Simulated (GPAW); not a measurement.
**Magnetic state of CaCo2P2 from several starts**

Aim: find out whether CaCo2P2 carries moments, and which collinear order costs least.

Main program and level: GPAW 26.7.0; PBE; plane waves with GPAW's PAW setups, scalar-relativistic.

Experimental background.

For CaCo2P2, ThCr2Si2-type (literature value), “Physical Properties of Metallic Antiferromagnetic CaCo1.86As2 Single Crystals” (2014, arxiv:1402.6725) quotes earlier work: moment (ordered moment per Co, in ab plane) 0.32 ± 0.02 μB [Literature value cited for comparison].

**1. Starting point**

It takes space group I4/mmm (No. 139, tetragonal). The conventional cell has a = 3.846 Å, b = 3.846 Å, c = 9.520 Å, α = 90.00°, β = 90.00°, γ = 90.00°. Nearest to Ca lie 10 P at 3.00 to 3.48 Å and 8 Co at 3.06 Å. Co has 4 P at 2.22 Å and 4 Co at 2.72 Å and 4 Ca at 3.06 Å nearest. Nearest to P lie 4 Co at 2.22 Å and 5 P at 2.56 to 3.50 Å and 5 Ca at 3.00 to 3.48 Å. Farther neighbours are not listed.

The cell comes from a database of computed structures and need not be the stable phase.

**2. Start 1: ferro ++**

Parallel moments need no larger cell; this start tests for a ferromagnetic state only.

order1.py reads:

```python
import json
import numpy as np
from ase import Atoms
from ase.parallel import paropen, parprint
from gpaw import GPAW

atoms = Atoms(['Ca', 'Co', 'Co', 'P', 'P'],
    cell=[[-1.92276124, 1.92276124, 4.7599417],
         [1.92276124, -1.92276124, 4.7599417],
         [1.92276124, 1.92276124, -4.7599417]],
    scaled_positions=[[0.0, 0.0, 0.0],
         [0.25, 0.75, 0.5],
         [0.75, 0.25, 0.5],
         [0.6343299, 0.6343299, 0.0],
         [0.3656701, 0.3656701, 0.0]],
    pbc=True,
    magmoms=[0.0, 2.0, 2.0, 0.0, 0.0])
atoms.calc = GPAW(mode={'name': 'pw', 'ecut': 550},
    xc='PBE',
    kpts={'size': (12, 12, 12), 'gamma': True},
    occupations={'name': 'fermi-dirac', 'width': 0.05},
    convergence={'density': 1e-05, 'energy': 1e-05},
    maxiter=200,
    symmetry={'tolerance': 1e-4},
    txt='order1.txt')
e = atoms.get_potential_energy(force_consistent=True)
res = {'free_energy': e, 'energy_sigma0': atoms.get_potential_energy(), 'fermi_energy': atoms.calc.get_fermi_level()}
res['moments'] = atoms.get_magnetic_moments().tolist()
res['total'] = atoms.get_magnetic_moment()
parprint('site moments (muB):', np.round(res['moments'], 3))
parprint(f"total moment: {res['total']:.3f} muB")
parprint(f'free energy: {e:.6f} eV')
atoms.calc.write('order1.gpw')
with paropen('results.json', 'w') as f:
    json.dump(res, f)
```

Started as:

```sh
$ OMP_NUM_THREADS=1 mpirun -n 4 gpaw python order1.py > order1.log
```

Numbers of over 12 decimals in the logs are rounded to 6 here.

The log of the run:

```text
site moments (muB): [0.004 0.581 0.581 0.006 0.006]
total moment: 1.181 muB
free energy: -33.459345 eV

--- order1.txt ---
Input parameters:
  mode=PW(ecut=550),
  convergence={'density': 1e-05, 'energy': 1e-05},
  kpts=MonkhorstPack(size=(12, 12, 12), gamma=True),
  maxiter=200,
  occupations=Occupations(name='fermi-dirac', width=0.05),
  symmetry=Symmetry(tolerance=0.0001),
  xc=XC(name='PBE')

Diagonalizing LCAO Hamiltonian
Converting LCAO to pw mode

       P

       P Co
            Co

       Ca

Atoms  # Å, Bohr magnetons
|   | symbol |         x |        y |        z |    initial magnetic moments |
|---|--------|-----------|----------|----------|-----------------------------|
| 0 |     Ca |  0.000000 | 0.000000 | 0.000000 | ( 0.0000,  0.0000,  0.0000) |
| 1 |     Co |  1.922761 | 0.000000 | 2.379971 | ( 0.0000,  0.0000,  2.0000) |
| 2 |     Co | -0.000000 | 1.922761 | 2.379971 | ( 0.0000,  0.0000,  2.0000) |
| 3 |      P | -0.000000 | 0.000000 | 6.038747 | ( 0.0000,  0.0000,  0.0000) |
| 4 |      P | -0.000000 | 0.000000 | 3.481137 | ( 0.0000,  0.0000,  0.0000) |

Unit cell  # Å
| periodic |         x |         y |         z |  lengths |     angles |
|----------|-----------|-----------|-----------|----------|------------|
|      yes | -1.922761 |  1.922761 |  4.759942 | 5.481885 | 138.933833 |
|      yes |  1.922761 | -1.922761 |  4.759942 | 5.481885 | 138.933833 |
|      yes |  1.922761 |  1.922761 | -4.759942 | 5.481885 |  59.475757 |

Number of symmetries: 16

BZ-sampling:
  Number of BZ points: 1728
  Number of IBZ points: 163

  Monkhorst-Pack size: [12, 12, 12]
  Monkhorst-Pack shift: [0.041667, 0.041667, 0.041667]

K-points  # in reciprocal-cell coordinates
|     |                                coordinates |     weight |
|-----|--------------------------------------------|------------|
|   0 | ( -0.00000000,  -0.00000000,  -0.00000000) | 0.00057870 |
|   1 | (  0.08333333,  -0.08333333,  -0.00000000) | 0.00231481 |
|   2 | (  0.08333333,  -0.08333333,   0.08333333) | 0.00231481 |
|   3 | (  0.08333333,  -0.00000000,  -0.00000000) | 0.00462963 |
|   4 | (  0.08333333,   0.08333333,  -0.08333333) | 0.00115741 |
|   5 | (  0.16666667,  -0.16666667,  -0.00000000) | 0.00231481 |
|   6 | (  0.16666667,  -0.16666667,   0.08333333) | 0.00462963 |
|   7 | (  0.16666667,  -0.16666667,   0.16666667) | 0.00231481 |
|   8 | (  0.16666667,  -0.08333333,  -0.00000000) | 0.00925926 |
|   9 | (  0.16666667,  -0.08333333,   0.08333333) | 0.00462963 |
| ... |                                            |            |
| 162 | (  0.50000000,   0.50000000,   0.50000000) | 0.00057870 |

Plane wave coefficients: 2093
Cutoff: 550.0 eV

Spin-components: 2 (collinear spins)
Bands:           30
Projectors:      27
Spin-degeneracy: 1
Datatype:        complex128

Parallelization:
  kpt:    4
  domain: 1
  band:   1

Density:
  Valence electrons: 38.0
  Components: 2
  Grid points: [30 30 30]
  Charge: 0.0  # |e|

Potential:
  Grid points: [30 30 30]

species:
  Ca:
    name:    Calcium
    Z:       20.0
    valence: 10
    core:    10
    charge:  0.0  # [|e|]
    compensation charges:
      type: gauss
      rc: 0.37  # [Å]
      lmax: 2
    cutoffs:
      filter: 2.10  # [Å]
      core: 1.17  # [Å]
    projectors
    | kind |    occ | energy [eV] | rcut [Å] |
    |------|--------|-------------|----------|
    |   3s |  2.000 |     -47.086 |    1.175 |
    |   4s |  2.000 |      -3.766 |    1.175 |
    |   3p |  6.000 |     -28.008 |    1.154 |
    |    p |        |      -0.797 |    1.154 |
    |    d |        |       0.000 |    0.937 |

    Using partial waves for Ca as LCAO basis

  Co:
    name:    Cobalt
    Z:       27.0
    valence: 9
    core:    18
    charge:  0.0  # [|e|]
    compensation charges:
      type: gauss
      rc: 0.32  # [Å]
      lmax: 2
    cutoffs:
      filter: 1.87  # [Å]
      core: 2.55  # [Å]
    projectors
    | kind |    occ | energy [eV] | rcut [Å] |
    |------|--------|-------------|----------|
    |   4s |  2.000 |      -5.469 |    1.005 |
    |   4p |  0.000 |      -1.277 |    1.058 |
    |   3d |  7.000 |      -8.205 |    1.005 |
    |    s |        |      21.742 |    1.005 |
    |    p |        |      25.934 |    1.058 |
    |    d |        |      19.007 |    1.005 |

    Using partial waves for Co as LCAO basis

  P:
    name:    Phosphorus
    Z:       15.0
    valence: 5
    core:    10
    charge:  0.0  # [|e|]
    compensation charges:
      type: gauss
      rc: 0.30  # [Å]
      lmax: 2
    cutoffs:
      filter: 1.69  # [Å]
      core: 1.81  # [Å]
    projectors
    | kind |    occ | energy [eV] | rcut [Å] |
    |------|--------|-------------|----------|
    |   3s |  2.000 |     -13.968 |    0.953 |
    |   3p |  3.000 |      -5.506 |    0.953 |
    |    s |        |      13.244 |    0.953 |
    |    p |        |      21.705 |    0.953 |
    |    d |        |       0.000 |    0.953 |

    Using partial waves for P as LCAO basis

Reference energy: -112922.116361  # eV

eigensolver:
  PPCG
  Converge bands: occupied
  niter=2

density mixing:
  MSR1-Mixer
  Pratt-step length: 0.05
  Maximum mixing coefficient: 0.75
  Old densities: 10
  SVD Regularization: 0.005
  Good broyden scale: 1.0
  Trust region scale: 1.0
  Backstep threshold: 4.0
  History deletion threshold: 6.0
  Fourier metric: weight=20.0, sigma=0.015

occupation numbers:
  Fermi-Dirac:
    width: 0.0500  # eV

poisson solver:
  ecut: 4400.0  # eV

xc functional:
  name: PBE with 2 nearest neighbor stencil

convergence criteria:
- Maximum integral of absolute [dens]ity change: 1e-05 electrons / valence electron
- Maximum [total energy] change in last 3 cyles: 1e-05 eV / valence electron
- Maximum integral of absolute [eigenst]ate change: 4e-08 eV^2 / valence electron
maximum number of iterations: 200

SCF iterations
|iter     |      energy | eigst |  dens |  magmom |
|---------|-------------|-------|-------|---------|
|iter:   1|       0s |  -33.469386 | +0.70 |       |  +4.0108|
|iter:   2|      12s |  -33.248402 | -0.87 | -0.88 |  +3.9048|
|iter:   3|      23s |  -33.147040 | -1.77 | -0.97 |  +3.3171|
|iter:   4|      36s |  -33.341123 | -2.19 | -1.15 |  +2.3749|
|iter:   5|      47s |  -33.437746 | -2.18 | -1.47 |  +1.5151|
|iter:   6|      58s |  -33.445885 | -2.97 | -1.88 |  +1.2245|
|iter:   7|      69s |  -33.448429 | -3.47 | -2.10 |  +1.1592|
|iter:   8|      80s |  -33.448630 | -4.24 | -2.55 |  +1.1664|
|iter:   9|      91s |  -33.448719c| -5.34 | -2.97 |  +1.1796|
|iter:  10|     102s |  -33.448722c| -6.18 | -3.58 |  +1.1806|
|iter:  11|     114s |  -33.448721c| -7.01 | -4.06 |  +1.1809|
|iter:  12|     119s |  -33.448720c| -7.55c| -4.67 |  +1.1809|
|iter:  13|     125s |  -33.448720c| -8.05c| -5.22c|  +1.1808|

Converged in 13 steps
Energy contributions relative to reference atoms: (reference = -112922.116361)

Energy contributions:
  Kinetic:          41.642572
  Coulomb:         -30.889531
  Zero:             -0.656460
  External:          0.000000
  Xc:              -43.534676
  Entropy:          -0.021250
  Spinorbit:         0.000000
  ----------------------------
  Free energy:     -33.459345
  Extrapolated:    -33.448720

dipole moment: (-16.708292, -16.708292, 9.973991)  # |e|*Ang

Total magnetic moment: (0.000000, 0.000000, 1.180838)

Local magnetic moments
|        x |        y |        z |
|----------|----------|----------|
| 0.000000 | 0.000000 | 0.003567 |  # Ca   0
| 0.000000 | 0.000000 | 0.580924 |  # Co   1
| 0.000000 | 0.000000 | 0.580924 |  # Co   2
| 0.000000 | 0.000000 | 0.006383 |  # P    3
| 0.000000 | 0.000000 | 0.006383 |  # P    4

Fermi level: 9.706
Eigenvalues  # (at kpt = [-0.000, -0.000, -0.000])
| band index |      eig [eV] | occ [0-1] |      eig [eV] | occ [0-1] |
|------------|---------------|-----------|---------------|-----------|
|          0 |       -30.604 |     1.000 |       -30.598 |     1.000 |
|        ... |               |           |               |           |
|         11 |         6.080 |     1.000 |         6.159 |     1.000 |
|         12 |         6.080 |     1.000 |         6.797 |     1.000 |
|         13 |         7.983 |     1.000 |         8.518 |     1.000 |
|         14 |         8.092 |     1.000 |         8.554 |     1.000 |
|         15 |         8.374 |     1.000 |         8.703 |     1.000 |
|         16 |         8.607 |     1.000 |         8.965 |     1.000 |
|         17 |         8.607 |     1.000 |         8.965 |     1.000 |
|         18 |         8.769 |     1.000 |         9.956 |     0.007 |
|         19 |        10.296 |     0.000 |        10.309 |     0.000 |
|         20 |        11.001 |     0.000 |        11.275 |     0.000 |
|         21 |        11.001 |     0.000 |        11.275 |     0.000 |
|         22 |        13.570 |     0.000 |        13.640 |     0.000 |
|         23 |        13.750 |     0.000 |        13.898 |     0.000 |
|         24 |        13.814 |     0.000 |        13.927 |     0.000 |
|         25 |        13.875 |     0.000 |        14.074 |     0.000 |
|        ... |               |           |               |           |
|         29 |        16.347 |     0.000 |        16.366 |     0.000 |

No gap
No difference between direct/indirect transitions
```

Elapsed: 2.4 min, on 4 MPI ranks of Arm Neoverse V2, shared host; peak memory 1.2 GiB; 9.6 min of CPU time.

Spin moment in the augmentation sphere by atom:

```csv
atom,spin moment in the augmentation sphere (μB)
Ca1,0.004
Co2,0.581
Co3,0.581
P4,0.006
P5,0.006
```

Numbers from this step:

```yaml
magnetization: 1.181 μB
final_state: ferromagnetic
```

After 13 cycles the largest moment stands at 0.581 μB.

**3. Order 2, typed as antiferro +-**

An opposed order shows whether the pairs that it reverses prefer unlike signs.

order2.py is the script of step 2 with these lines changed:

```diff
@@ -16,3 +16,3 @@
     pbc=True,
-    magmoms=[0.0, 2.0, 2.0, 0.0, 0.0])
+    magmoms=[0.0, 2.0, -2.0, 0.0, 0.0])
 atoms.calc = GPAW(mode={'name': 'pw', 'ecut': 550},
@@ -24,3 +24,3 @@
     symmetry={'tolerance': 1e-4},
-    txt='order1.txt')
+    txt='order2.txt')
 e = atoms.get_potential_energy(force_consistent=True)
@@ -32,3 +32,3 @@
 parprint(f'free energy: {e:.6f} eV')
-atoms.calc.write('order1.gpw')
+atoms.calc.write('order2.gpw')
 with paropen('results.json', 'w') as f:
```

Started as:

```sh
$ OMP_NUM_THREADS=1 mpirun -n 4 gpaw python order2.py > order2.log
```

The log of the run:

```text
site moments (muB): [0. 0. 0. 0. 0.]
total moment: 0.000 muB
free energy: -33.383094 eV

--- order2.txt ---
Input parameters:
  mode=PW(ecut=550),
  convergence={'density': 1e-05, 'energy': 1e-05},
  kpts=MonkhorstPack(size=(12, 12, 12), gamma=True),
  maxiter=200,
  occupations=Occupations(name='fermi-dirac', width=0.05),
  symmetry=Symmetry(tolerance=0.0001),
  xc=XC(name='PBE')

Diagonalizing LCAO Hamiltonian
Converting LCAO to pw mode

       P

       P Co
            Co

       Ca

Atoms  # Å, Bohr magnetons
|   | symbol |         x |        y |        z |    initial magnetic moments |
|---|--------|-----------|----------|----------|-----------------------------|
| 0 |     Ca |  0.000000 | 0.000000 | 0.000000 | ( 0.0000,  0.0000,  0.0000) |
| 1 |     Co |  1.922761 | 0.000000 | 2.379971 | ( 0.0000,  0.0000,  2.0000) |
| 2 |     Co | -0.000000 | 1.922761 | 2.379971 | ( 0.0000,  0.0000, -2.0000) |
| 3 |      P | -0.000000 | 0.000000 | 6.038747 | ( 0.0000,  0.0000,  0.0000) |
| 4 |      P | -0.000000 | 0.000000 | 3.481137 | ( 0.0000,  0.0000,  0.0000) |

Unit cell  # Å
| periodic |         x |         y |         z |  lengths |     angles |
|----------|-----------|-----------|-----------|----------|------------|
|      yes | -1.922761 |  1.922761 |  4.759942 | 5.481885 | 138.933833 |
|      yes |  1.922761 | -1.922761 |  4.759942 | 5.481885 | 138.933833 |
|      yes |  1.922761 |  1.922761 | -4.759942 | 5.481885 |  59.475757 |

Number of symmetries: 8

BZ-sampling:
  Number of BZ points: 1728
  Number of IBZ points: 163

  Monkhorst-Pack size: [12, 12, 12]
  Monkhorst-Pack shift: [0.041667, 0.041667, 0.041667]

Plane wave coefficients: 2093
Cutoff: 550.0 eV

Spin-components: 2 (collinear spins)
Bands:           27
Projectors:      27
Spin-degeneracy: 1
Datatype:        complex128

Parallelization:
  kpt:    4
  domain: 1
  band:   1

Density:
  Valence electrons: 38.0
  Components: 2
  Grid points: [30 30 30]
  Charge: 0.0  # |e|

Potential:
  Grid points: [30 30 30]

[... setups left out ...]
Reference energy: -112922.116361  # eV

eigensolver:
  PPCG
  Converge bands: occupied
  niter=2

density mixing:
  MSR1-Mixer
  Pratt-step length: 0.05
  Maximum mixing coefficient: 0.75
  Old densities: 10
  SVD Regularization: 0.005
  Good broyden scale: 1.0
  Trust region scale: 1.0
  Backstep threshold: 4.0
  History deletion threshold: 6.0
  Fourier metric: weight=20.0, sigma=0.015

occupation numbers:
  Fermi-Dirac:
    width: 0.0500  # eV

poisson solver:
  ecut: 4400.0  # eV

xc functional:
  name: PBE with 2 nearest neighbor stencil

convergence criteria:
- Maximum integral of absolute [dens]ity change: 1e-05 electrons / valence electron
- Maximum [total energy] change in last 3 cyles: 1e-05 eV / valence electron
- Maximum integral of absolute [eigenst]ate change: 4e-08 eV^2 / valence electron
maximum number of iterations: 200

SCF iterations
|iter     |      energy | eigst |  dens |  magmom |
|---------|-------------|-------|-------|---------|
|iter:   1|       0s |  -33.216747 | +0.69 |       |  -0.0000|
|iter:   2|      10s |  -32.957432 | -0.79 | -0.85 |  -0.0000|
|iter:   3|      20s |  -32.898538 | -1.62 | -0.95 |  -0.0000|
|iter:   4|      30s |  -33.110369 | -2.00 | -1.12 |  +0.0000|
|iter:   5|      40s |  -33.287900 | -1.89 | -1.37 |  -0.0000|
|iter:   6|      50s |  -33.342574 | -2.19 | -1.74 |  +0.0000|
|iter:   7|      60s |  -33.356937 | -2.49 | -1.87 |  -0.0000|
|iter:   8|      70s |  -33.358213 | -3.46 | -2.31 |  +0.0000|
|iter:   9|      80s |  -33.358912 | -4.31 | -2.65 |  -0.0000|
|iter:  10|      90s |  -33.359183 | -4.28 | -3.00 |  +0.0000|
|iter:  11|     101s |  -33.359244c| -4.34 | -3.26 |  -0.0000|
|iter:  12|     111s |  -33.359280c| -4.39 | -3.19 |  +0.0000|
|iter:  13|     121s |  -33.359272c| -5.22 | -3.20 |  +0.0000|
|iter:  14|     131s |  -33.359261c| -5.19 | -3.30 |  +0.0000|
|iter:  15|     141s |  -33.359272c| -5.49 | -3.53 |  +0.0000|
|iter:  16|     152s |  -33.359275c| -5.85 | -4.04 |  +0.0001|
|iter:  17|     161s |  -33.359274c| -6.64 | -4.45 |  +0.0001|
|iter:  18|     171s |  -33.359274c| -7.43c| -4.92 |  +0.0002|
|iter:  19|     176s |  -33.359274c| -8.41c| -5.29c|  +0.0002|

Converged in 19 steps
Energy contributions relative to reference atoms: (reference = -112922.116361)

Energy contributions:
  Kinetic:          40.596281
  Coulomb:         -30.023728
  Zero:             -0.656702
  External:          0.000000
  Xc:              -43.251305
  Entropy:          -0.047640
  Spinorbit:         0.000000
  ----------------------------
  Free energy:     -33.383094
  Extrapolated:    -33.359274

dipole moment: (-16.707671, -16.707671, 9.973535)  # |e|*Ang

Total magnetic moment: (0.000000, 0.000000, 0.000227)

Local magnetic moments
|        x |        y |        z |
|----------|----------|----------|
| 0.000000 | 0.000000 | 0.000001 |  # Ca   0
| 0.000000 | 0.000000 | 0.000138 |  # Co   1
| 0.000000 | 0.000000 | 0.000070 |  # Co   2
| 0.000000 | 0.000000 | 0.000003 |  # P    3
| 0.000000 | 0.000000 | 0.000003 |  # P    4

Fermi level: 9.750
Eigenvalues  # (at kpt = [-0.000, -0.000, -0.000])
| band index |      eig [eV] | occ [0-1] |      eig [eV] | occ [0-1] |
|------------|---------------|-----------|---------------|-----------|
|          0 |       -30.615 |     1.000 |       -30.615 |     1.000 |
|        ... |               |           |               |           |
|         11 |         6.123 |     1.000 |         6.123 |     1.000 |
|         12 |         6.410 |     1.000 |         6.410 |     1.000 |
|         13 |         8.262 |     1.000 |         8.262 |     1.000 |
|         14 |         8.331 |     1.000 |         8.332 |     1.000 |
|         15 |         8.596 |     1.000 |         8.596 |     1.000 |
|         16 |         8.802 |     1.000 |         8.802 |     1.000 |
|         17 |         8.802 |     1.000 |         8.802 |     1.000 |
|         18 |         9.415 |     0.999 |         9.416 |     0.999 |
|         19 |        10.299 |     0.000 |        10.299 |     0.000 |
|         20 |        11.145 |     0.000 |        11.145 |     0.000 |
|         21 |        11.145 |     0.000 |        11.145 |     0.000 |
|         22 |        13.596 |     0.000 |        13.596 |     0.000 |
|         23 |        13.851 |     0.000 |        13.851 |     0.000 |
|         24 |        13.866 |     0.000 |        13.866 |     0.000 |
|         25 |        13.974 |     0.000 |        13.974 |     0.000 |
|         26 |        14.622 |     0.000 |        14.622 |     0.000 |

No gap
No difference between direct/indirect transitions
```

Run time: 3.2 min. Hardware: 4 MPI ranks; peak memory 1.2 GiB.

Spin moment in the augmentation sphere by atom:

```csv
atom,spin moment in the augmentation sphere (μB)
Ca1,0.0000
Co2,0.0001
Co3,0.0001
P4,0.0000
P5,0.0000
```

Numbers from this step:

- final state: non-magnetic

It lies 38.1 meV a seeded atom over the first start.

(Part 1 of 2 ends here.)

[Logs and program files are shortened in this print: banners, set-up blocks, solver, clock and traceback lines can be left out without a mark of their own.]

[Logs are printed without paths, hosts, clocks, repeated set-up lines and the standing remarks that a program may print on its own settings, such as how far it seeks lower states.]

[Hosts, paths, dates, database ids (printed as entryN), source tags and the programs' standing remarks are cut or masked in the printed files.]

[Where a cell is said to come from a database of computed structures, the database is the Materials Project.]
